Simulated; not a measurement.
Entries from a set of simulations; values are calculated unless marked as measured.

```
How DyAsRuO absorbs and reflects light
1.0
     4.00791    0.00000    0.00000
     0.00000    4.02033    0.00000
     0.00000    0.00000    8.00483
Dy Ru As O
2 2 2 2
Direct
  0.00000 0.00000 0.86817
  0.50000 0.50000 0.13183
  0.00000 0.50000 0.49930
  0.50000 0.00000 0.50070
  0.00000 0.00000 0.33180
  0.50000 0.50000 0.66820
  0.00000 0.50000 0.00900
  0.50000 0.00000 0.99100
# method: DFT, PBE, plane-wave PAW, default files, scalar-relativistic, independent-particle optical response without local fields
# program: unnamed code
# settings: response mesh 6×6×4, line width 0.1 eV, cutoff 420 eV, Fermi-Dirac occupations, smearing width 0.05 eV, collinear spin, starting moments 5 5 1 1 0 0 0 0 μB
# cost: 1 run, 44 min in all on 4 threads of Intel Xeon at 2.50GHz (Skylake/Cascade Lake), shared host (the runs of this entry)
# notes: In doubt: a part-filled 4f shell, where there is one, can sit in one of many states, so energies may not be the lowest and differences between runs may mislead. The run is spin-polarised, with a total moment of 9.77 μB a cell (absolute 9.82). The program’s warnings: optics on partly filled bands. The Fermi-Dirac width of 0.05 eV acts as an electron temperature of 580 K in the carriers’ term. In the base run ε includes the program’s bounded estimate of what the bands above those summed add. Open f shells are treated without a Hubbard term, which puts f bands too near the Fermi level. Spin-orbit coupling is left out although heavy atoms are present. [rest of the remark cut]
# main peak of the optical conductivity above 1 eV, first axis: 7.91 eV
# Drude plasma energy, first axis: 3.11 eV
```

[Logs are printed without paths, hosts, clocks, repeated set-up lines and the standing remarks that a program may print on its own settings, such as how far it seeks lower states.]

[Hosts, paths, dates, database ids (printed as entryN), source tags and the programs' standing remarks are cut or masked in the printed files.]
